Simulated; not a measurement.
# Bands by layer and vacuum level of monolayer InSe, part 2 of 3

Wanted: the bands by layer, the work function or ionisation potential, and valence spectra of monolayer InSe.

What experiments report for this system:
- Spin–orbit splitting, v1 (±3/2) to v1 (±1/2) splitting at Gamma: 400 meV (micro-ARPES; exfoliated monolayer under graphene; 100 K; Graphene-covered monolayer; splitting between valence subbands, may include more than pure spin-orbit coupling; large uncertainty). “Indirect to direct gap crossover in two-dimensional InSe revealed by ARPES”, 2019, arxiv:1901.06943.

DFT, PBEsol, plane-wave PAW, default files, scalar-relativistic (the session's first sound run).

So far, gap on the k-mesh (eV): step 2 (relaxation) 1.62.

**3. Bands by layer (continued)**

A(k,E), total over k along the path and E. Zero: valence-band maximum.

Ten even steps from '_' (0.04 eV⁻¹) to '@' (4.38 eV⁻¹), each cell a mean:
```
....______..::::....----------::--++++++==------==**==......
::::::::----::------..______..::..____..::--====--::::--::::
............::------..______..::::____________________......
------==++++==--....::::..::::..::==--..__________..::------
----::..________::::....::....::::::==++++========++==------
____________________::::..::::..________..::::::::__________
______________________..::..________________________________
____________________________________________________________
________________..................__________________________
________..::::::::--==**%%**==--------::..__________________
....::--::..__..==**%%@@%%@@@@**++==::::::--::::::::........
++++--::....==++==++==..__..--++----++****++****++====++++++
----::::==##**====::__________..==------==++++++****==------
....==####==----..______________..--::......::::::--==--....
======--......____..::::::::::....__..::::::::....::--======
::::________..::::::............::::..__________________::::
__________::::..____________________::::____________________
::::::::::..__________________________..::::..____......::::
::::........::::....__________..............::::::::::::::::
::::::::::........::::::::::::::......::::::::::::::----::::
____________________________________________________________
____________________________________________________________
```
Columns: k along the path (Å⁻¹) from 0 to 2.48; rows upwards: E (eV) from -6.87 to 4.93.

A(k,E), top over k along the path and E. Zero: valence-band maximum.

Values in eV⁻¹, 12 rows by 16 columns, each cell a mean:
```
0.23 0.19 0.24 0.37 0.39 0.34 0.29 0.34 0.39 0.53 0.59 0.61 0.60 0.69 0.37 0.24
0.36 0.39 0.47 0.50 0.44 0.39 0.13 0.27 0.38 0.22 0.11 0.10 0.12 0.11 0.25 0.35
0.24 0.24 0.16 0.14 0.31 0.35 0.37 0.34 0.38 0.47 0.56 0.57 0.56 0.54 0.35 0.24
0.03 0.03 0.03 0.03 0.05 0.16 0.39 0.29 0.07 0.05 0.06 0.08 0.09 0.05 0.03 0.03
0.03 0.03 0.05 0.11 0.19 0.23 0.26 0.24 0.21 0.14 0.07 0.04 0.04 0.03 0.03 0.03
0.13 0.25 0.30 0.32 0.66 1.29 1.79 1.60 0.97 0.64 0.41 0.32 0.22 0.19 0.16 0.12
0.77 0.53 0.67 1.08 1.03 0.63 0.16 0.34 0.86 0.86 1.05 1.15 1.24 1.07 0.72 0.78
0.50 0.89 0.89 0.50 0.29 0.14 0.14 0.14 0.19 0.45 0.41 0.37 0.37 0.55 0.78 0.49
0.47 0.22 0.11 0.31 0.36 0.29 0.27 0.28 0.33 0.37 0.17 0.09 0.07 0.08 0.21 0.47
0.38 0.39 0.39 0.18 0.05 0.04 0.03 0.03 0.04 0.09 0.35 0.36 0.26 0.29 0.35 0.38
0.36 0.33 0.27 0.22 0.18 0.17 0.16 0.17 0.18 0.20 0.25 0.34 0.44 0.42 0.38 0.36
0.04 0.04 0.03 0.02 0.02 0.02 0.02 0.02 0.02 0.02 0.02 0.04 0.06 0.06 0.05 0.04
```
Columns: k along the path (Å⁻¹) from 0 to 2.48; rows upwards: E (eV) from -6.87 to 4.93.

A(k,E), middle over k along the path and E. Zero: valence-band maximum.

Ten even steps from '0' (0.02 eV⁻¹) to '9' (1.05 eV⁻¹), each cell a mean:
```
211111221256565335666443596222
666666434530002420012445435766
333333455210000220000000001233
456899741011011135311000014544
776311001100100122566554687777
110000000011011000012334210011
000000000000100000000000000000
000000000000000000000000000000
000000001100000110000000000000
000123333333333333332000000000
124431001122122111113543333221
763110121110000111122245445567
332123311000000011122223333333
013553210000000001111123322210
122211000112221100123332222221
110000011111111111000000000011
000001100000000000110000000000
001110000000000000001100000000
111113444321112234421111111111
333433334566666543334433333333
000000000000000000000000000000
000000000000000000000000000000
```
Columns: k along the path (Å⁻¹) from 0 to 2.48; rows upwards: E (eV) from -6.87 to 4.93.

Peaks of A(k,E) at the labelled points: for each region the eleven nearest the zero at most, each over 6 % of that point's highest, and the highest may be left out; weight and spread sum the levels within three half widths or 0.3 eV, so near peaks share levels. Peaks of the spectral function, the first 40 of 67 rows:

```csv
point,weight on,E (eV),A (1/eV),weight near the peak,rms spread of levels (eV)
K,total,-5.53,2.221,1,0
K,total,-4.73,2.245,1,0
K,total,-3.21,2.548,2,0.172
K,total,-2.89,2.568,2,0.172
K,total,-1.81,2.473,1,0
K,total,-1.25,3.331,2,0.089
K,total,2.51,2.25,1,0
K,total,3.25,2.306,1,0
K,total,4.05,2.273,1,0
K,top,-5.53,0.757,0.337,0
K,top,-4.73,1.001,0.451,0
K,top,-3.21,1.08,0.877,0.172
K,top,-2.89,1.153,0.877,0.172
K,top,-1.81,0.944,0.382,0
K,top,-1.29,1.234,0.673,0.085
K,top,2.51,0.489,0.211,0
K,top,3.25,0.758,0.337,0
K,top,4.05,0.485,0.205,0
K,middle,-5.53,0.706,0.327,0
K,middle,-4.73,0.242,0.098,0
K,middle,-3.21,0.388,0.245,0.164
K,middle,-2.89,0.263,0.245,0.164
K,middle,-1.81,0.586,0.236,0
K,middle,-1.13,1.272,0.654,0.069
K,middle,2.51,1.271,0.578,0
K,middle,3.25,0.789,0.326,0
K,middle,4.05,1.303,0.59,0
Γ,total,-5.47,2.143,1,0
Γ,total,-3.05,2.162,1,0
Γ,total,-0.45,8.208,5,0.158
Γ,total,1.63,2.232,1,0
Γ,total,2.77,2.221,1,0
Γ,top,-5.47,0.411,0.19,0
Γ,top,-3.05,0.849,0.393,0
Γ,top,-0.45,3.89,2.291,0.147
Γ,top,1.63,0.973,0.437,0
Γ,top,2.77,0.957,0.433,0
Γ,middle,-5.47,1.32,0.62,0
Γ,middle,-3.05,0.463,0.215,0
Γ,middle,-0.45,0.427,0.419,0.195
```

The DOS has structure finer than the step of the table below, so its rows give means over 1 eV, whole bins alone (the curve runs from -16.0 to 6.00 eV). Peaks (eV: height): total -13.7: 34.4, -11.4: 6.76, -1.4: 7.53, 5.3: 10.2; Se 4p -2.7: 2.58, -2.2: 3.38, -1.4: 6.24, -0.8: 3.37; In 5p -2.7: 1.74, 2.7: 1.77, 4.3: 3.63, 5.3: 5.84; Se 4s -14.1: 1.39, -12.3: 1.36, -11.8: 2.53, -11.4: 4.70; In 5s -5.5: 2.45, -4.7: 1.16, 2.7: 1.07, 3.0: 1.76.

The DOS by E, zero at the valence-band maximum; means over each step; values in states/eV/cell:

```csv
E (eV),total,Se 4p,In 5p,Se 4s,In 5s,In 4d
-15,9.5e-5,0,0,1.2e-5,0,8.2e-5
-14,16.8,0.0713,0.0829,0.470,0.0230,16.2
-13,3.29,0.00811,0.0151,0.0880,0.0267,3.15
-12,2.34,0.0218,0.315,1.53,0.157,0.313
-11,1.55,0.00417,0.192,1.08,0.0241,0.246
-10,0,0,0,0,0,0
-9,0,0,0,0,0,0
-8,0,0,0,0,0,0
-7,0,0,0,0,0,0
-6,0.745,0.253,0.0453,0.0191,0.420,0.00342
-5,2.18,0.791,0.315,0.111,0.943,0.00847
-4,0.683,0.344,0.0599,0.0516,0.218,0.00402
-3,1.85,1.04,0.543,0.0696,0.174,0.00831
-2,3.77,2.80,0.798,0.0436,0.0731,0.0271
-1,3.58,2.67,0.725,0.0254,0.109,0.0269
0,1.18,0.843,0.217,0.00650,0.0862,0.00678
1,0.00661,0.00211,0.00127,0.00101,0.00212,0
2,0.734,0.218,0.285,0.0477,0.144,0.00267
3,3.16,1.07,0.875,0.116,0.956,0.00850
4,1.85,0.297,1.15,0.0990,0.0918,0.00385
5,4.00,0.702,2.23,0.100,0.240,0.00553
```

Simulated valence spectra by photon energy, shown to 13 eV, since a deeper line would dwarf them at some energies; the 100 % can be that line's tail at the edge; this run's widths, added to any smearing of the DOS itself: Gaussian 0.1 eV, Lorentzian 0.05 eV plus 0.03 an eV of depth. The intensity by binding energy, zero at the valence-band maximum; values in % of the maximum within 13 eV:

```csv
binding energy (eV),21.2 eV,40.8 eV,1486.7 eV,9251.7 eV
-1.0,0.436,0.351,0.481,0.363
-0.5,0.913,0.494,0.750,0.613
0.0,26.5,7.22,14.1,13.4
0.5,26.5,7.35,14.0,12.5
1.0,26.6,7.49,14.6,14.0
1.5,97.2,25.7,48.9,39.4
2.0,38.2,10.5,20.2,17.6
2.5,29.0,8.19,16.2,16.0
3.0,13.7,4.37,9.04,11.4
3.5,4.50,1.88,3.86,5.77
4.0,7.82,3.09,7.06,12.2
4.5,10.7,3.94,8.97,15.3
5.0,9.33,3.84,9.24,17.8
5.5,17.8,7.99,22.8,53.4
6.0,2.23,1.71,3.38,6.18
6.5,0.618,1.21,1.69,1.95
7.0,0.331,1.26,1.54,1.33
7.5,0.218,1.42,1.64,1.21
8.0,0.158,1.65,1.87,1.28
8.5,0.121,1.98,2.23,1.49
9.0,0.0971,2.44,2.76,1.90
9.5,0.0799,3.11,3.58,2.63
10.0,0.0671,4.18,4.98,4.13
10.5,-,6.21,8.00,8.21
11.0,-,13.2,20.8,30.6
11.5,-,31.7,57.4,98.7
12.0,-,29.2,44.9,63.9
12.5,-,39.6,47.3,40.4
```

Maxima picked by a test of local sharpness, so broad peaks and shoulders can be missing; peaks within 0.45 eV of a curve's cut are left out. Valence peaks, by row, the first 40 of 47 rows:

```csv
photon energy (eV),binding energy (eV),height (% of the maximum within 13 eV),main shell,its share (%)
21.2,5.473,18.12,Se 4p,93.62
21.2,4.723,19.17,Se 4p,95.42
21.2,4.273,10.2,Se 4p,96.16
21.2,3.873,9.385,Se 4p,96.96
21.2,3.223,14.79,Se 4p,95.84
21.2,2.673,38.62,Se 4p,90
21.2,2.123,53.46,Se 4p,93.57
21.2,1.473,100,Se 4p,96.91
21.2,0.7729,56.07,Se 4p,93.88
21.2,0.4229,27.52,Se 4p,95.64
21.2,0.07285,30.48,Se 4p,95.76
40.8,13.67,578,In 4d,99.79
40.8,11.47,31.85,In 4d,79.39
40.8,5.423,8.234,Se 4p,47.86
40.8,4.723,6.521,Se 4p,66.61
40.8,3.223,5.042,Se 4p,66.73
40.8,2.673,10.87,Se 4p,75.92
40.8,2.123,14.65,Se 4p,81.03
40.8,1.473,26.48,Se 4p,86.88
40.8,0.7729,15.39,Se 4p,81.18
40.8,0.07285,8.3,Se 4p,83.49
1487,13.72,566.3,In 4d,99
1487,11.47,57.87,Se 4s,54.23
1487,5.423,23.82,In 5s,46.24
1487,4.723,15.35,Se 4p,53.89
1487,4.273,8.761,Se 4p,50.62
1487,3.873,8.443,Se 4p,48.74
1487,3.223,11.52,Se 4p,55.62
1487,2.673,22.12,Se 4p,71.07
1487,2.123,28.18,Se 4p,80.27
1487,1.473,50.2,Se 4p,87.3
1487,0.7729,30.16,Se 4p,78.93
1487,0.3729,14.8,Se 4p,79.12
1487,0.07285,16.3,Se 4p,80.97
9252,13.72,156.8,In 4d,90.54
9252,11.47,100,Se 4s,89.67
9252,5.423,56.48,In 5s,72.04
9252,4.723,26.83,In 5s,65.71
9252,4.273,15,In 5s,56.66
9252,3.873,14.87,In 5s,52.64
```

From the valence-band maximum. The planar mean, electrostatic potential by z:

```csv
z (Å),"planar mean, electrostatic potential (eV)"
0,5.98
1,5.98
2,5.98
3,5.98
4,5.98
5,5.96
6,5.56
7,-0.0103
8,-4.82
9,-5.90
10,2.86
11,-2.87
12,-6.59
13,-1.53
14,4.79
15,5.92
16,5.98
17,5.98
18,5.98
19,5.98
20,5.98
```

Shapes are the site's partial DOS without matrix elements, which overweights lines from ligand s bands. The intensity by emission energy less the core level's binding energy, zero at the valence-band maximum; read off at these points; values in % of the unpolarised maximum:

```csv
emission energy less the core level's binding energy (eV),Se K-beta valence,"Se K-beta valence, E along x","Se K-beta valence, E along y","Se K-beta valence, E along z",Se L3-N1
-15.0,2.08,2.08,2.08,2.09,13.3
-14.0,2.82,2.86,2.86,2.73,30.2
-13.0,3.04,3.16,3.16,2.81,40.3
-12.0,3.17,3.33,3.33,2.86,90.0
-11.0,3.48,3.66,3.66,3.13,69.6
-10.0,4.15,4.36,4.36,3.72,20.2
-9.0,5.46,5.81,5.81,4.78,8.53
-8.0,7.90,8.57,8.57,6.58,4.94
-7.0,12.9,14.3,14.3,9.90,3.83
-6.0,22.9,26.2,26.2,16.3,5.60
-5.0,34.8,39.6,39.6,25.1,7.68
-4.0,45.1,47.7,47.7,39.7,6.15
-3.0,66.8,65.1,65.1,70.2,5.86
-2.0,95.3,89.0,89.0,108,4.72
-1.6,99.9,92.3,92.3,115,4.42
-1.5,99.9,92.1,92.1,115,4.26
-1.0,92.3,84.4,84.4,108,3.18
0.0,58.4,49.7,49.7,75.8,1.59
1.0,29.2,24.2,24.2,39.1,0.818
```

Sums over each group's atoms; left-over states aren't shared out by site. Site centres, by row:

```csv
group,element,shell,occupied states,centre of occupied part (eV),centre up to the window's top (eV)
layer 1,Se,4s,1.745,-11.27,-9.811
layer 1,Se,4p,4.428,-2.203,-0.9667
layer 2,In,5s,1.128,-5.197,-1.845
layer 2,In,5p,1.654,-4.002,0.9797
layer 2,In,4d,9.985,-13.62,-13.61
layer 3,In,5s,1.128,-5.197,-1.845
layer 3,In,5p,1.654,-4.002,0.9797
layer 3,In,4d,9.985,-13.62,-13.61
other layers,Se,4s,1.745,-11.27,-9.811
other layers,Se,4p,4.428,-2.203,-0.9667
```

Table of broadened DOS, unweighted empty DOS by E, zero at the valence-band maximum; read off at these points:

E (eV), broadened DOS, unweighted empty DOS (states/eV/cell) and a bar:
```
    -0.95       0.00 
    -0.75       0.00 
    -0.65       0.00 
    -0.45       0.00 
    -0.25       0.00 
    -0.05       0.00 
     0.05       0.00 
     0.25       0.00 
     0.45       0.00 
     0.55       0.00 
     0.75       0.00 
     0.95       0.00 
     1.05       0.00 
     1.25       0.03 
     1.45       0.07 
     1.65       0.11 #
     1.75       0.12 #
     1.95       0.30 ##
     2.15       0.96 ######
     2.25       1.50 #########
     2.45       2.70 ################
     2.65       3.45 #####################
     2.75       3.49 #####################
     2.95       3.19 ###################
     3.15       2.80 #################
     3.35       2.13 #############
     3.45       1.65 ##########
     3.65       0.78 #####
     3.85       0.70 ####
     3.95       1.09 #######
     4.15       2.44 ###############
     4.35       3.36 ####################
     4.45       3.32 ####################
     4.65       2.84 #################
     4.85       3.04 ##################
     5.05       4.13 #########################
     5.15       4.72 ############################
     5.25       5.00 ##############################
     5.35       4.77 #############################
```

The spectra weight each projected shell by its atomic cross section (Dirac–Hartree–Slater) and angular factor, for linear light with the analyser at 10° from the polarisation. Broadening, on top of any smearing of the DOS itself: a Gaussian of 0.1 eV and a Lorentzian of 0.05 eV plus 0.03 times the binding energy (full widths), Fermi edge at 300 K. Each atom is damped by exp[−depth/(λ cos θ)], θ = 30° from the normal, λ from the universal curve. Curves are cut 10 eV under the photon energy, above any shell that the free atom's threshold puts out of reach, or at the lower edge of the window: 10.4 eV at 21.2 eV, 16 eV at 40.8 eV, 16 eV at 1486.7 eV and 16 eV at 9251.7 eV. Dipole terms alone, which is rough above 3 keV; no background, satellites or final-state effects.

How the area divides among the shells (%):

```csv
shell,21.2 eV,40.8 eV,1486.7 eV,9251.7 eV
Se 4s,0.0,1.3,6.5,34.0
Se 4p,94.8,5.3,9.2,11.7
In 5s,0.0,0.4,1.9,13.0
In 5p,5.2,0.5,1.2,3.5
In 4d,0.0,92.4,81.2,37.8
```

Regions along c: top from 11.5 to 16.8 Å, middle from 8.9 to 11.5 Å. The top region's edge passes close to a layer, so the weights are only a guide.

States with weight above 0.08 nearest the zero at K of the zone, within the window kept, -5.7 to 5.0 eV (levels that the program groups as degenerate share a row):

```csv
E (eV),"weight, total","weight, top","weight, middle"
-5.53,1.00,0.34,0.33
-4.74,1.00,0.45,0.10
-3.23,1.00,0.42,0.16
-2.88,1.00,0.46,0.09
-1.81,1.00,0.38,0.24
-1.31,1.00,0.44,0.12
-1.13,1.00,0.23,0.53
2.51,1.00,0.21,0.58
3.25,1.00,0.34,0.33
4.05,1.00,0.20,0.59
```

States with weight above 0.08 nearest the zero at Γ of the zone, within the window kept, -5.7 to 5.0 eV (levels that the program groups as degenerate share a row):

```csv
E (eV),"weight, total","weight, top","weight, middle"
-5.47,1.00,0.19,0.62
-3.06,1.00,0.39,0.21
-0.50,2.00,0.95,0.10
-0.42,2.00,0.96,0.07
-0.07,1.00,0.38,0.24
1.62,1.00,0.44,0.13
2.77,1.00,0.43,0.13
```

States with weight above 0.08 nearest the zero at M of the zone, within the window kept, -5.7 to 5.0 eV (levels that the program groups as degenerate share a row):

```csv
E (eV),"weight, total","weight, top","weight, middle"
-4.93,1.00,0.45,0.10
-2.60,1.00,0.31,0.37
-1.59,1.00,0.45,0.10
-1.58,1.00,0.43,0.14
-1.40,1.00,0.47,0.06
-0.98,1.00,0.28,0.44
2.26,1.00,0.30,0.41
2.37,1.00,0.39,0.21
4.18,1.00,0.36,0.28
4.50,1.00,0.36,0.27
```

The largest force component on a free atom is 0.063 eV/Å. The relaxation held a dispersion term that this run leaves out, so the two needn't agree; the term doesn't enter the levels.

Run time: 13 s on 4 threads of Arm Neoverse V1, shared host (SCF, states at listed k-points, fields at the nuclei and DOS, PBEsol, InSe, 4 atoms, k-mesh 6×6×1, cutoff 420 eV).

[end of part 2 of 3]

[Logs are printed without paths, hosts, clocks, repeated set-up lines and the standing remarks that a program may print on its own settings, such as how far it seeks lower states.]

[Hosts, paths, dates, database ids (printed as entryN), source tags and the programs' standing remarks are cut or masked in the printed files.]

[Maps of the electrostatic potential energy from the program leave out the sawtooth potential of an applied field or a dipole correction, so their vacuum need not be flat; work functions include it.]
